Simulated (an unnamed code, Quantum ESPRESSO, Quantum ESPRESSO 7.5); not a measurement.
# Nb(110) under a row of overlayers

Aim: how a monolayer of each of several elements shifts the work function of Nb(110).

Main program and level: Quantum ESPRESSO 7.5; plane-wave DFT, LDA, GBRV ultrasoft pseudopotentials (geometry by the unnamed code with PAW datasets; geometry under PBE).

Experimental background.

For Nb (clean (110) face), “Anisotropic work function of elemental crystals” (2019, arxiv:1902.07811) quotes earlier work: work function (clean (110) face) 4.63 eV.

## Step 1: The starting structure

The cell holds 5 atoms: 5 Nb. Cell: a = 2.858 Å, b = 2.858 Å, c = 25.334 Å, α = 90.0°, β = 90.0°, γ = 70.5°. It derives from Nb. Vacuum lies along c.

This is the clean slab. Each overlayer is one atom a surface cell, set on the long-bridge site and held there by symmetry.

## Step 2: Relaxation with the unnamed code, clean face

A relaxation in the unnamed code fixes the structure of this slab for the runs on it.

File input.yaml:

```yaml
crystal:
  lattice:
    - [2.3334523779, -1.65, 0.0]
    - [2.3334523779, 1.65, 0.0]
    - [0.0, 0.0, 25.3338095117]
  atoms:
    - { symbol: Nb, position: [0.0, 0.0, 0.3157835381] }
    - { symbol: Nb, position: [0.5, 0.5, 0.407891769] }
    - { symbol: Nb, position: [0.0, 0.0, 0.5] }
    - { symbol: Nb, position: [0.5, 0.5, 0.592108231] }
    - { symbol: Nb, position: [0.0, 0.0, 0.6842164619] }
kpoints:
  mp_grid: { grid: [10, 10, 1] }
hamiltonian:
  xc: pbe
scf:
  occupations: { method: fermi_dirac, width: 0.1 }
  convergence: { dr2_threshold: 1.0e-08 }
efield:
  axis: 3
  dipole_correction: true
  ramp_position: 0.97
  ramp_width: 0.04
relax:
  f_tol: 0.01
  constraints: [{ sites: [0, 1, 2] }]
output:
  write_potential: true
  write_density: true
  volumetric_format: npy
```

The run is started by

```sh
$ dft run input.yaml --threads 4 --pin off --max-ram 8192MiB --backend cpu --events-out ev --progress --plain --runs-dir out
```

Numbers of over 12 decimals in the logs are rounded to 6 here.

The log of the run:

```text
Engine: dft, aarch64-unknown-linux-gnu
Pseudopotentials: kind: paw
Pseudopotential: Nb, paw, valence charge 13, recommended cutoff 420 eV (normal), Nb.paw
Functional definition: PBE
  parameter kappa = 0.804
  parameter beta = 0.066725
  exchange = pbe_x(kappa = kappa, mu = beta*pi^2/3)
  correlation = pbe_c(beta = beta)
Crystal: 5 atoms, lattice volume = 195.080 Å³
Basis set: ecut = 420 eV, 3843 PW (Γ), exchange–correlation on 40×40×360 points (8 copies of the dense FFT grid, shifted against one another)
Bands: 39, of which v1, the nominal top of the filled ones, is band 33 counted from 1 (32 counted from 0)
Symmetry: 4 space group operations
k-points: 31 of 100
Non-local potential: Nb, projectors of the file, l = 0: 3, l = 1: 2, l = 2: 2, l = 3: 1
PAW form: soft (Blöchl's): semilocal exchange-correlation on the pseudo side does not see the compensation charge
PAW one-centre angular grid: Nb, 590 points (default); XC on 64 Gauss nodes
Initial density: superposition of atomic densities (neutral atoms: chi_scale 0, normalization atom), corrected by the library's trained network
Initial wavefunctions: pseudopotential atomic-orbital guess
Functional: x = pbe(κ = 0.804, μ = 0.219515), c = pbe(β = 0.066725)
SCF iter   1: F=—  HF=-22759.695116 eV  |F-HF|=—  |Δ(HF+E_count)|=         —  Δρ=1.42e-2  dr2=1.11e1  ethr=1.77e-3  p=0.000 e·Å  D=2.44e-5 V/Å  ΔV_dip=-0.00 eV  dr2_dipole=5.22e-7  V_vac-E_F(+/−)=4.97/4.97 eV  ⟨swp⟩=8.4  Hψ=5665  notcnv=0
efield: sawtooth ramp at fractional position 0.9700 (set: `efield.ramp_position`, or a place that a band, a saddle search or an elastic batch's reference lends), width 0.0400; the density the first Hamiltonian is built on has a dipole p = 0.000 e·Å; the dipole correction subtracts the counter field D = 2.44e-5 V/Å, which shifts the + side's vacuum level by -0.00 eV against the − side's; the planar-averaged density in the ramp window peaks in size at 1.0e-5 e/Å³
preconditioner: auto → LDOS  [metal: Δε(μ)=0.008 eV  Ē_g=3.272 eV  σ=0.100 eV  W_gap=0.02  n_scr=18 (ndim 8)  ℏωp=13.3 eV  f_vac=0.471  D(μ)=6.96/eV (n_scr^D=56)  β→1.0]
SCF iter   2: F=—  HF=-22759.480207 eV  |F-HF|=—  |Δ(HF+E_count)|=   2.15e-1  Δρ=2.81e-3  dr2=5.41e-2  ethr=1.77e-3  p=-0.000 e·Å  D=-2.48e-5 V/Å  ΔV_dip=0.00 eV  dr2_dipole=4.73e-8  V_vac-E_F(+/−)=4.55/4.54 eV  ⟨swp⟩=2.5  Hψ=1586  notcnv=0
SCF iter   3: F=—  HF=-22759.480793 eV  |F-HF|=—  |Δ(HF+E_count)|=   5.86e-4  Δρ=9.57e-4  dr2=1.16e-2  ethr=8.32e-5  p=0.000 e·Å  D=5.58e-6 V/Å  ΔV_dip=-0.00 eV  dr2_dipole=2.47e-7  V_vac-E_F(+/−)=4.57/4.57 eV  ⟨swp⟩=2.6  Hψ=1929  notcnv=0
SCF iter   4: F=—  HF=-22759.480476 eV  |F-HF|=—  |Δ(HF+E_count)|=   3.17e-4  Δρ=1.92e-4  dr2=2.11e-4  ethr=1.78e-5  p=0.000 e·Å  D=1.20e-6 V/Å  ΔV_dip=-0.00 eV  dr2_dipole=4.94e-8  V_vac-E_F(+/−)=4.55/4.55 eV  ⟨swp⟩=1.7  Hψ=1532  notcnv=0
SCF iter   5: F=—  HF=-22759.480495 eV  |F-HF|=—  |Δ(HF+E_count)|=   1.94e-5  Δρ=5.25e-5  dr2=9.95e-6  ethr=3.25e-7  p=0.000 e·Å  D=2.38e-7 V/Å  ΔV_dip=-0.00 eV  dr2_dipole=1.33e-9  V_vac-E_F(+/−)=4.55/4.55 eV  ⟨swp⟩=2.5  Hψ=1920  notcnv=0
SCF iter   6: F=—  HF=-22759.480319 eV  |F-HF|=—  |Δ(HF+E_count)|=   1.76e-4  Δρ=1.95e-5  dr2=7.80e-7  ethr=1.53e-8  p=0.000 e·Å  D=5.74e-7 V/Å  ΔV_dip=-0.00 eV  dr2_dipole=5.69e-10  V_vac-E_F(+/−)=4.55/4.55 eV  ⟨swp⟩=2.6  Hψ=2159  notcnv=0
SCF iter   7: F=—  HF=-22759.480319 eV  |F-HF|=—  |Δ(HF+E_count)|=   6.12e-7  Δρ=7.75e-6  dr2=1.90e-7  ethr=1.20e-9  p=0.000 e·Å  D=7.82e-7 V/Å  ΔV_dip=-0.00 eV  dr2_dipole=6.41e-11  V_vac-E_F(+/−)=4.55/4.55 eV  ⟨swp⟩=2.4  Hψ=2163  notcnv=0
SCF iter   8: F=—  HF=-22759.480319 eV  |F-HF|=—  |Δ(HF+E_count)|=   6.33e-8  Δρ=2.32e-6  dr2=1.32e-8  ethr=2.92e-10  p=0.000 e·Å  D=8.28e-7 V/Å  ΔV_dip=-0.00 eV  dr2_dipole=2.72e-13  V_vac-E_F(+/−)=4.55/4.55 eV  ⟨swp⟩=2.5  Hψ=2122  notcnv=0
SCF iter   9: F=-22759.480319 eV  HF=-22759.480319 eV  |F-HF|=7.35e-10  |Δ(HF+E_count)|=   1.13e-8  Δρ=6.75e-7  dr2=1.04e-9  ethr=1.54e-11  p=0.000 e·Å  D=9.19e-7 V/Å  ΔV_dip=-0.00 eV  dr2_dipole=7.02e-18  V_vac-E_F(+/−)=4.55/4.55 eV  ⟨swp⟩=9.7  Hψ=8364  notcnv=0
SCF 1 converged in 9 iterations: F = -22759.480319 eV  dr2 = 1.04e-9
  greatest PAW one-centre occupation: 0.998 electrons in one spin orbital (limit 2), on the Nb atom at site 3 (counted from 0), in its partial waves of l = 0
relax step   1: F+E_penalty+E_count = -22759.48031939 eV  Δ(F+E_penalty+E_count) = +0.000e0 eV  max|allowed force component| = 3.923e-1 eV/Å  Δτ_max = 0.0000 Å  (9 SCF iters, accepted)
Initial density: handed on by an earlier stage of this run
Initial wavefunctions: those handed on with the density
iter 1 solved again at ethr=8.92e-4 eV; its pass at ethr=3.10e-3 eV (dr2=5.80e-1 eV) is discarded
SCF iter   1: F=—  HF=-22759.518774 eV  |F-HF|=—  |Δ(HF+E_count)|=         —  Δρ=7.30e-3  dr2=7.54e-1  ethr=8.92e-4  p=0.000 e·Å  D=3.35e-7 V/Å  ΔV_dip=-0.00 eV  dr2_dipole=1.17e-1  V_vac-E_F(+/−)=4.55/4.55 eV  ⟨swp⟩=1.3  Hψ=4131  notcnv=0
efield: sawtooth ramp at fractional position 0.9700 (set: `efield.ramp_position`, or a place that a band, a saddle search or an elastic batch's reference lends), width 0.0400; the density the first Hamiltonian is built on has a dipole p = 0.000 e·Å; the dipole correction subtracts the counter field D = 3.35e-7 V/Å, which shifts the + side's vacuum level by -0.00 eV against the − side's; the planar-averaged density in the ramp window peaks in size at 1.7e-6 e/Å³
eigensolver tolerance schedule calibrated: the retry pair's looser diagonalisation under-reported the residual by θ = 0.23 (0.43/decade); ethr = c·dr2/N_el runs at the constant in force after the calibration composes with the one it found (an armed cap, an earlier calibration), c = 5.5e-3
preconditioner: auto → LDOS  [metal: Δε(μ)=0.013 eV  Ē_g=3.249 eV  σ=0.100 eV  W_gap=0.03  n_scr=18 (ndim 8)  ℏωp=13.3 eV  f_vac=0.475  D(μ)=7.39/eV (n_scr^D=56)  β→1.0]
SCF iter   2: F=—  HF=-22759.487920 eV  |F-HF|=—  |Δ(HF+E_count)|=   3.09e-2  Δρ=3.32e-3  dr2=7.23e-2  ethr=6.36e-5  p=0.007 e·Å  D=6.49e-3 V/Å  ΔV_dip=-0.16 eV  dr2_dipole=1.48e-3  V_vac-E_F(+/−)=4.38/4.55 eV  ⟨swp⟩=3.1  Hψ=2856  notcnv=0
SCF iter   3: F=—  HF=-22759.484198 eV  |F-HF|=—  |Δ(HF+E_count)|=   3.72e-3  Δρ=1.56e-3  dr2=2.08e-2  ethr=6.09e-6  p=0.004 e·Å  D=3.34e-3 V/Å  ΔV_dip=-0.08 eV  dr2_dipole=2.70e-5  V_vac-E_F(+/−)=4.47/4.55 eV  ⟨swp⟩=3.0  Hψ=2783  notcnv=0
[...]
SCF iter   4: F=—  HF=-22759.496980 eV  |F-HF|=—  |Δ(HF+E_count)|=   6.02e-4  Δρ=1.54e-4  dr2=1.34e-4  ethr=5.99e-6  p=0.003 e·Å  D=2.57e-3 V/Å  ΔV_dip=-0.07 eV  dr2_dipole=2.36e-5  V_vac-E_F(+/−)=4.48/4.55 eV  ⟨swp⟩=2.0  Hψ=1650  notcnv=0
SCF iter   5: F=—  HF=-22759.496993 eV  |F-HF|=—  |Δ(HF+E_count)|=   1.25e-5  Δρ=5.53e-5  dr2=1.64e-5  ethr=2.06e-7  p=0.003 e·Å  D=2.42e-3 V/Å  ΔV_dip=-0.06 eV  dr2_dipole=9.99e-7  V_vac-E_F(+/−)=4.49/4.55 eV  ⟨swp⟩=2.1  Hψ=1731  notcnv=0
SCF iter   6: F=—  HF=-22759.496997 eV  |F-HF|=—  |Δ(HF+E_count)|=   4.49e-6  Δρ=1.32e-5  dr2=9.95e-7  ethr=2.52e-8  p=0.003 e·Å  D=2.38e-3 V/Å  ΔV_dip=-0.06 eV  dr2_dipole=1.23e-8  V_vac-E_F(+/−)=4.49/4.55 eV  ⟨swp⟩=2.0  Hψ=1733  notcnv=0
SCF iter   7: F=—  HF=-22759.496816 eV  |F-HF|=—  |Δ(HF+E_count)|=   1.81e-4  Δρ=4.75e-6  dr2=7.80e-8  ethr=1.53e-9  p=0.003 e·Å  D=2.38e-3 V/Å  ΔV_dip=-0.06 eV  dr2_dipole=4.98e-10  V_vac-E_F(+/−)=4.49/4.55 eV  ⟨swp⟩=2.9  Hψ=2344  notcnv=0
SCF iter   8: F=—  HF=-22759.496816 eV  |F-HF|=—  |Δ(HF+E_count)|=   2.62e-8  Δρ=1.67e-6  dr2=1.20e-8  ethr=1.54e-11  p=0.003 e·Å  D=2.38e-3 V/Å  ΔV_dip=-0.06 eV  dr2_dipole=3.30e-10  V_vac-E_F(+/−)=4.49/4.55 eV  ⟨swp⟩=10.2  Hψ=8985  notcnv=0
SCF iter   9: F=-22759.496816 eV  HF=-22759.496816 eV  |F-HF|=1.24e-10  |Δ(HF+E_count)|=   1.28e-8  Δρ=4.67e-7  dr2=6.04e-10  ethr=1.54e-11  p=0.003 e·Å  D=2.38e-3 V/Å  ΔV_dip=-0.06 eV  dr2_dipole=1.25e-10  V_vac-E_F(+/−)=4.49/4.55 eV  ⟨swp⟩=9.1  Hψ=7626  notcnv=0
SCF 3 converged in 9 iterations: F = -22759.496816 eV  dr2 = 6.04e-10
relax step   3: F+E_penalty+E_count = -22759.49681618 eV  Δ(F+E_penalty+E_count) = -1.570e-2 eV  max|allowed force component| = 1.315e-2 eV/Å  Δτ_max = 0.0461 Å  (9 SCF iters, accepted)
SCF iter   1: F=—  HF=-22759.497194 eV  |F-HF|=—  |Δ(HF+E_count)|=         —  Δρ=5.85e-4  dr2=6.17e-3  ethr=9.58e-5  p=0.003 e·Å  D=2.38e-3 V/Å  ΔV_dip=-0.06 eV  dr2_dipole=5.00e-4  V_vac-E_F(+/−)=4.49/4.55 eV  ⟨swp⟩=1.8  Hψ=1785  notcnv=0
efield: sawtooth ramp at fractional position 0.9700 (set: `efield.ramp_position`, or a place that a band, a saddle search or an elastic batch's reference lends), width 0.0400; the density the first Hamiltonian is built on has a dipole p = 0.003 e·Å; the dipole correction subtracts the counter field D = 2.38e-3 V/Å, which shifts the + side's vacuum level by -0.06 eV against the − side's; the planar-averaged density in the ramp window peaks in size at 1.2e-6 e/Å³
preconditioner: auto → LDOS  [metal: Δε(μ)=0.008 eV  Ē_g=3.212 eV  σ=0.100 eV  W_gap=0.02  n_scr=18 (ndim 8)  ℏωp=13.3 eV  f_vac=0.472  D(μ)=7.63/eV (n_scr^D=64)  β→1.0]
SCF iter   2: F=—  HF=-22759.497034 eV  |F-HF|=—  |Δ(HF+E_count)|=   1.60e-4  Δρ=1.36e-4  dr2=2.61e-4  ethr=9.50e-6  p=0.002 e·Å  D=2.26e-3 V/Å  ΔV_dip=-0.06 eV  dr2_dipole=6.58e-5  V_vac-E_F(+/−)=4.49/4.55 eV  ⟨swp⟩=1.0  Hψ=1457  notcnv=0
SCF iter   3: F=—  HF=-22759.497030 eV  |F-HF|=—  |Δ(HF+E_count)|=   4.22e-6  Δρ=7.83e-5  dr2=3.48e-5  ethr=4.02e-7  p=0.003 e·Å  D=2.33e-3 V/Å  ΔV_dip=-0.06 eV  dr2_dipole=4.84e-8  V_vac-E_F(+/−)=4.49/4.55 eV  ⟨swp⟩=2.1  Hψ=1695  notcnv=0
SCF iter   4: F=—  HF=-22759.497024 eV  |F-HF|=—  |Δ(HF+E_count)|=   5.65e-6  Δρ=2.06e-5  dr2=3.00e-6  ethr=5.35e-8  p=0.002 e·Å  D=2.30e-3 V/Å  ΔV_dip=-0.06 eV  dr2_dipole=8.64e-10  V_vac-E_F(+/−)=4.49/4.55 eV  ⟨swp⟩=2.0  Hψ=1927  notcnv=0
SCF iter   5: F=—  HF=-22759.496846 eV  |F-HF|=—  |Δ(HF+E_count)|=   1.78e-4  Δρ=5.50e-6  dr2=1.12e-7  ethr=4.61e-9  p=0.003 e·Å  D=2.32e-3 V/Å  ΔV_dip=-0.06 eV  dr2_dipole=2.31e-9  V_vac-E_F(+/−)=4.49/4.55 eV  ⟨swp⟩=3.3  Hψ=2260  notcnv=0
SCF iter   6: F=—  HF=-22759.496846 eV  |F-HF|=—  |Δ(HF+E_count)|=   7.99e-8  Δρ=2.04e-6  dr2=1.36e-8  ethr=1.54e-11  p=0.003 e·Å  D=2.34e-3 V/Å  ΔV_dip=-0.06 eV  dr2_dipole=9.62e-10  V_vac-E_F(+/−)=4.49/4.55 eV  ⟨swp⟩=10.2  Hψ=8950  notcnv=0
SCF iter   7: F=-22759.496846 eV  HF=-22759.496846 eV  |F-HF|=1.53e-10  |Δ(HF+E_count)|=   1.36e-8  Δρ=7.48e-7  dr2=1.99e-9  ethr=1.54e-11  p=0.003 e·Å  D=2.35e-3 V/Å  ΔV_dip=-0.06 eV  dr2_dipole=8.59e-11  V_vac-E_F(+/−)=4.49/4.55 eV  ⟨swp⟩=9.4  Hψ=7887  notcnv=0
SCF 4 converged in 7 iterations: F = -22759.496846 eV  dr2 = 1.99e-9
relax step   4: F+E_penalty+E_count = -22759.49684579 eV  Δ(F+E_penalty+E_count) = -2.961e-5 eV  max|allowed force component| = 5.199e-3 eV/Å  Δτ_max = 0.0081 Å  (7 SCF iters, accepted)
NSCF: frozen V_eff on 31 k-points
the band table was solved once a step of the walk had ended and its energy, with any forces and stress, was formed, with the checks that follow a solve (5546 applications of the Hamiltonian). They found nothing against the state; the energy, forces and stress were not computed again (output.eigenvalues in the input reference)
WARN: The output density's exchange-correlation potential varies sharply where the density is thin. Do not read a vacuum level from v_tot or v_xc, or from such a field of the output density. On a cell that repeats whose density bears no net charge and no dipole along the vacuum's axis use v_es (v_loc + v_h of the components); under efield.dipole_correction with no amplitude use v_es + v_field, which holds any externa [...]
SCF converged after 7 iterations
Free energy (F): -22759.496846 eV
Harris-Foulkes:  -22759.496846 eV  (|F-HF|=1.53e-10)
Internal energy: -22759.250198 eV  (E = F + TS)
E sigma→0 (E₀):  -22759.373522 eV
Entropy (-TS):   -0.246648 eV (-49.330 meV/atom)
Fermi energy:    5.946881 eV
Dipole field:    D = 0.002335 V/Å  (p = 0.002518 e·Å, saw-weighted, corrected)
Work function:   Φ+ = 4.4908 eV   Φ− = 4.5500 eV
Levels:          The Fermi level and band energies are counted from a zero that moves with the ramp; work functions are not
--- Per-component energies (eV) ---
  E_band       = -1111.580373
  E_kinetic    = 1970.570180
  E_local      = -66131.794757  (includes V_loc(G=0)·N_el)
  E_nonlocal   = 601.612576
  E_hartree    = 32024.100227
  E_xc         = -875.161012
  E_vxc        = -1061.307118  (∫ρ·V_xc dr)
  E_paw        = -15367.465042  (= ΣΔE_a)
  E_vpaw       = -538.821728  (= ΣTr[D̂ρ^β])
  E_aug_tail   = 0.000034  (compensation charges beyond the density's cutoff)
  E_efield     = 0.000003  (sawtooth field / dipole correction)
  E_vefield    = -0.037722  (∫n·V_field dr)
  E_ewald      = 25018.887593
  E_smearing   = -0.246648  (= −TS)
  E_closure    = 0.000000  (closes the sum)
  Σ components = -22759.496846   (vs F -22759.496846, Δ=0.00e0)
--- Forces (eV/Å), atoms counted from 1 ---
  atom   1  Nb    -0.00000000    -0.00000000     0.31335441
  atom   2  Nb     0.00000000    -0.00000000    -0.36776506
  atom   3  Nb    -0.00000000    -0.00000000     0.06198236
  atom   4  Nb     0.00000000     0.00000000    -0.00519905
  atom   5  Nb     0.00000000    -0.00000000    -0.00236600
  max |Σ_I F_I| component: 6.67e-6 eV/Å
--- Band table (eV; the first three rows and the last of 31) ---
  k-point 0: bands = [... 29 lower, 5.6185, 5.6378, 6.0782, 6.0836, 6.1560, 6.5045, 6.8822, 7.2230, ... 2 higher]
  k-point 1: bands = [... 29 lower, 5.4872, 5.6680, 5.8245, 5.9612, 6.3422, 6.4634, 6.6248, 7.1437, ... 2 higher]
  k-point 2: bands = [... 29 lower, 5.2519, 5.3188, 5.6014, 5.7148, 5.7794, 6.1302, 7.0710, 7.1214, ... 2 higher]
  k-point 30: bands = [... 29 lower, 5.3050, 5.8724, 6.8068, 7.6945, 7.7731, 7.9275, 8.7339, 8.7471, ... 2 higher]
--- Relaxed structure (4 steps of the walk, 4 accepted, 0 SCFs on fresh bases) ---
  F+E_penalty+E_count = -22759.49684579 eV   max|allowed force component| = 5.199e-3 eV/Å
  atoms:
    - { symbol: Nb, position: [0.0, 0.0, 0.315784] }
    - { symbol: Nb, position: [0.500000, 0.500000, 0.407891769] }
    - { symbol: Nb, position: [0.0, 0.0, 0.5] }
    - { symbol: Nb, position: [0.500000, 0.500000, 0.593463] }
    - { symbol: Nb, position: [6.93546627971179e-19, 6.935466279711778e-19, 0.681915] }
```

Wall time 22 s (4 threads of Arm Neoverse V2, shared host); peak memory 0.55 GiB; 75 s of CPU time.

The steps of the relaxation:

| step | energy less that of the first step (eV) | largest force component (eV/Å) |
| --- | --- | --- |
| 1 | 0.0000 | 0.3923 |
| 2 | -0.0008 | 0.4542 |
| 3 | -0.0165 | 0.0132 |
| 4 | -0.0165 | 0.0052 |

Forces are held to the 4 operations that the run works with; a distortion that breaks them can't arise in this run.

The atoms that moved most (Å):

| atom | dx | dy | dz | length |
| --- | --- | --- | --- | --- |
| Nb5 | 0.000 | 0.000 | -0.058 | 0.058 |
| Nb4 | 0.000 | 0.000 | 0.034 | 0.034 |

The relaxed structure:

```xyz
5
Lattice="2.3335 -1.6500 0.0000 2.3335 1.6500 0.0000 0.0000 0.0000 25.3338" Properties=species:S:1:pos:R:3
Nb    0.0000    0.0000    8.0000
Nb    2.3335    0.0000   10.3335
Nb    0.0000    0.0000   12.6669
Nb    2.3335    0.0000   15.0347
Nb    0.0000    0.0000   17.2755
```

The relaxation lowers the energy by 3 meV an atom. Held were the atoms numbered 1, 2 and 3; the forces quoted are those on the free ones.

This step gave:

| Item | Value |
| --- | --- |
| free energy | -22759.4968 eV |
| energy at zero smearing | -22759.3735 eV |
| smearing term TS | 0.2466 eV |
| Fermi energy | 5.947 eV |
| symmetry operations | 4 |
| work function of the upper face | 4.491 eV |
| work function of the lower face | 4.550 eV |
| dipole along the normal | 0.002518 e·Å |

[end of part 1 of 9]

[Logs are printed without paths, hosts, clocks, repeated set-up lines and the standing remarks that a program may print on its own settings, such as how far it seeks lower states.]

[Hosts, paths, dates, database ids (printed as entryN), source tags and the programs' standing remarks are cut or masked in the printed files.]

[Maps of the electrostatic potential energy from the unnamed code leave out the sawtooth potential of an applied field or a dipole correction, so their vacuum need not be flat; planar profiles and work functions include it.]
